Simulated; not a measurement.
# Irreducible k-points of a Γ-centred 9×9×9 mesh for rocksalt TaN

Rocksalt tantalum nitride is a metal, so a calculation of its ground state needs a fairly dense k-mesh to resolve the Fermi surface. The cost is close to proportional to the number of k-points at which the equations must actually be solved. We want that number for a 9×9×9 mesh on the two-atom cell, first by a rough division and then exactly.

## Which k-points share their energies

Start from $H\psi_{n\mathbf k}=E_n(\mathbf k)\psi_{n\mathbf k}$, with $\psi_{n\mathbf k}(\mathbf r+\mathbf T)=e^{i\mathbf k\cdot\mathbf T}\psi_{n\mathbf k}(\mathbf r)$ for every lattice vector $\mathbf T$. With the origin on a Ta atom, each point operation $R$ maps the crystal onto itself and commutes with $H$. The function $\psi'(\mathbf r)=\psi_{n\mathbf k}(R^{-1}\mathbf r)$ therefore has the same energy, and

$$\psi'(\mathbf r+\mathbf T)=e^{i\mathbf k\cdot R^{-1}\mathbf T}\psi'(\mathbf r)=e^{i(R\mathbf k)\cdot\mathbf T}\psi'(\mathbf r).$$

It belongs to $R\mathbf k$, so $E_n(R\mathbf k)=E_n(\mathbf k)$.

In a non-magnetic crystal without spin–orbit coupling $H$ is real. Then $\psi^*_{n\mathbf k}$ is also a solution, and it belongs to $-\mathbf k$, so $E_n(-\mathbf k)=E_n(\mathbf k)$. The group $G$ that acts on k is thus the point group with inversion added. Rocksalt already has an inversion centre, so here time reversal adds nothing.

## From images to orbits

Points that differ by a reciprocal-lattice vector are the same point; we write $\equiv$ for this. The set of distinct images of $\mathbf k$ is its orbit, and one calculation serves a whole orbit. A general point has $|G|$ images and no point has more, so $N_{irr}\ge N/|G|$.

For the exact count, let $G_{\mathbf k}$ be the set of operations that leave $\mathbf k$ in place. Each image is reached by $|G_{\mathbf k}|$ operations, so the orbit has $|G|/|G_{\mathbf k}|$ members. Now count all pairs $(R,\mathbf k)$ with $R\mathbf k\equiv\mathbf k$ in two ways. By operations, the total is $\sum_R F(R)$, where $F(R)$ is the number of mesh points fixed by $R$. By points, it is $\sum_{\mathbf k}|G_{\mathbf k}|$, to which each orbit contributes exactly $|G|$. Hence Burnside's lemma:

$$N_{irr}=\frac{1}{|G|}\sum_R F(R).$$

## Fixed points on an odd mesh

The reciprocal lattice is body-centred cubic, with basis vectors $(-1,1,1)$, $(1,-1,1)$ and $(1,1,-1)$ in units of $2\pi/a$. A mesh point has coefficients $m_i/n$ along them, and its Cartesian components, multiplied by $n$, are

$$x=-m_1+m_2+m_3,\quad y=m_1-m_2+m_3,\quad z=m_1+m_2-m_3.$$

Conversely $2m_1=y+z$, and likewise for the others. For odd $n$ one can divide by 2 modulo $n$, so each mesh point corresponds to exactly one triple $(x,y,z)$ modulo $n$. The operations of $G$ permute the three entries and change their signs. The fixed points follow at once:

- The identity fixes all $n^3$ points.
- A mirror imposes one condition, $x\equiv0$ or $x\equiv\pm y$ and the like, and fixes $n^2$.
- A rotation leaves only its axis. For example, the fourfold rotation $(-y,x,z)$ requires $x\equiv y\equiv0$, and the threefold rotation $(z,x,y)$ requires $x\equiv y\equiv z$. Each rotation fixes $n$.
- Inversion requires $2x\equiv2y\equiv2z\equiv0$, which leaves only Γ. The rotoinversions also fix only Γ.

Points on zone faces are included. On the present mesh $(1,1,9)$ lies on a square face, and the mirror $z\to-z$ takes it to $(1,1,-9)$, which is the same point up to a reciprocal-lattice vector. Its triple modulo 9 is $(1,1,0)$, which the mirror visibly fixes.

## The count for TaN

| quantity | symbol | value | unit | origin |
| --- | --- | --- | --- | --- |
| divisions along reciprocal vector 1 | $n_1$ | 9 | – | setting of the run |
| divisions along reciprocal vector 2 | $n_2$ | 9 | – | setting of the run |
| divisions along reciprocal vector 3 | $n_3$ | 9 | – | setting of the run |
| order of the point group | $∣P∣$ | 48 | – | from the space group |
| order of the group acting on k (point group with k → −k added) | $∣G∣$ | 48 | – | from the space group |
| mesh points with k ≡ −k | $F(I)$ | 1 | – | 2 for each even division and 1 for each odd one, multiplied |

The full mesh has

$$N=n_1n_2n_3=9\times9\times9=729$$

points, and the rough division gives

$$\frac{N}{|G|}=\frac{729}{48}=15.2.$$

For the exact count, the operations are gathered by kind.

operations of G on this mesh, gathered by kind and by the number of mesh points that each leaves in place (from the rotation matrices in the basis of the cell: F counts the solutions of (Rᵀ − 1)k = integer vector on the mesh):

| kind of operation | number of operations | fixed points F of each | product |
| --- | --- | --- | --- |
| identity | 1 | 729 | 729 |
| mirror | 9 | 81 | 729 |
| fourfold rotation | 6 | 9 | 54 |
| threefold rotation | 8 | 9 | 72 |
| twofold rotation | 9 | 9 | 81 |
| fourfold rotoinversion | 6 | 1 | 6 |
| inversion | 1 | 1 | 1 |
| threefold rotoinversion | 8 | 1 | 8 |

Adding the last column gives $\sum_R F(R)=1680$, and

$$N_{irr}=\frac{1680}{48}=35.$$

A direct listing confirms this. Permutations and sign changes bring every triple to the form $4\ge x\ge y\ge z\ge0$, and writing these out from $(0,0,0)$ to $(4,4,4)$ gives 35. Only four of them, $(3,2,1)$, $(4,2,1)$, $(4,3,1)$ and $(4,3,2)$, have three different non-zero entries and hence the full 48 images.

The saving against the full mesh, and its share of the ideal factor $|G|$, are

$$\frac{N}{N_{irr}}=\frac{729}{35}=20.8,\qquad \eta=\frac{20.8}{48}=0.43.$$

If time reversal were the only symmetry, $G$ would hold just the identity and $\mathbf k\to-\mathbf k$, and the count would be

$$N_{TR}=\frac{N+F(I)}{2}=\frac{729+1}{2}=365.$$

## Comparison with the program's mesh

| quantity | estimate | reference | unit | estimate less reference |
| --- | --- | --- | --- | --- |
| irreducible k-points, against the number that the program reduced the mesh to | 35 | 35 (a) | – | 0 |
| rough estimate, against the same number | 15.2 | 35 (a) | – | −19.8 (−57 %) |

(a) Full calculation: unnamed code, DFT, PBE, plane-wave PAW, default files, scalar-relativistic, ground state.

The reference is the number of points to which a density-functional program reduced the same mesh. The starting structure of that calculation came from the Crystallography Open Database. The agreement is exact, as it must be when both counts use the same group; it shows that the program found the full cubic symmetry, and it tests nothing about the energies.

The rough division is too low by 19.8 points. The mirrors account for 15.2 of these, because their entry in the table happens to equal that of the identity. The rest comes from the rotations, the inversion and the rotoinversions.

## What limits the result

The count has no rounding error and doesn't depend on the lattice constant. The input that matters is the symmetry group. A displaced atom, a strain, a field or magnetic order removes operations, and the count rises towards 365, or to 729 if no operation that relates different k-points survives. This matters for real cubic TaN, which commonly contains vacancies: a model cell with a vacancy generally has lower symmetry, and its larger size calls for a new mesh and a new count. Spin–orbit coupling, though strong in tantalum, leaves the count for the ideal non-magnetic crystal unchanged.

For the dependence on mesh density, inserting the fixed-point numbers for odd $n$ gives

$$N_{irr}=\frac{n^3+9n^2+23n+15}{48}=\frac{(n+1)(n+3)(n+5)}{48}.$$

For $n=1$ this gives one point, Γ, as it should. Near $n=9$ the count grows roughly as $n^{2.3}$; the cubic growth and the full saving of $|G|$ are approached only when $n$ is much larger than 9, the number of mirrors. Even meshes need their own fixed-point count, because division by 2 modulo $n$ is then no longer possible.

The run (SCF and bands, PBE, TaN, 2 atoms, k-mesh 9×9×9, cutoff 420 eV) took 1.2 s on 4 threads of Intel Xeon 6975P-C (Granite Rapids), shared host.
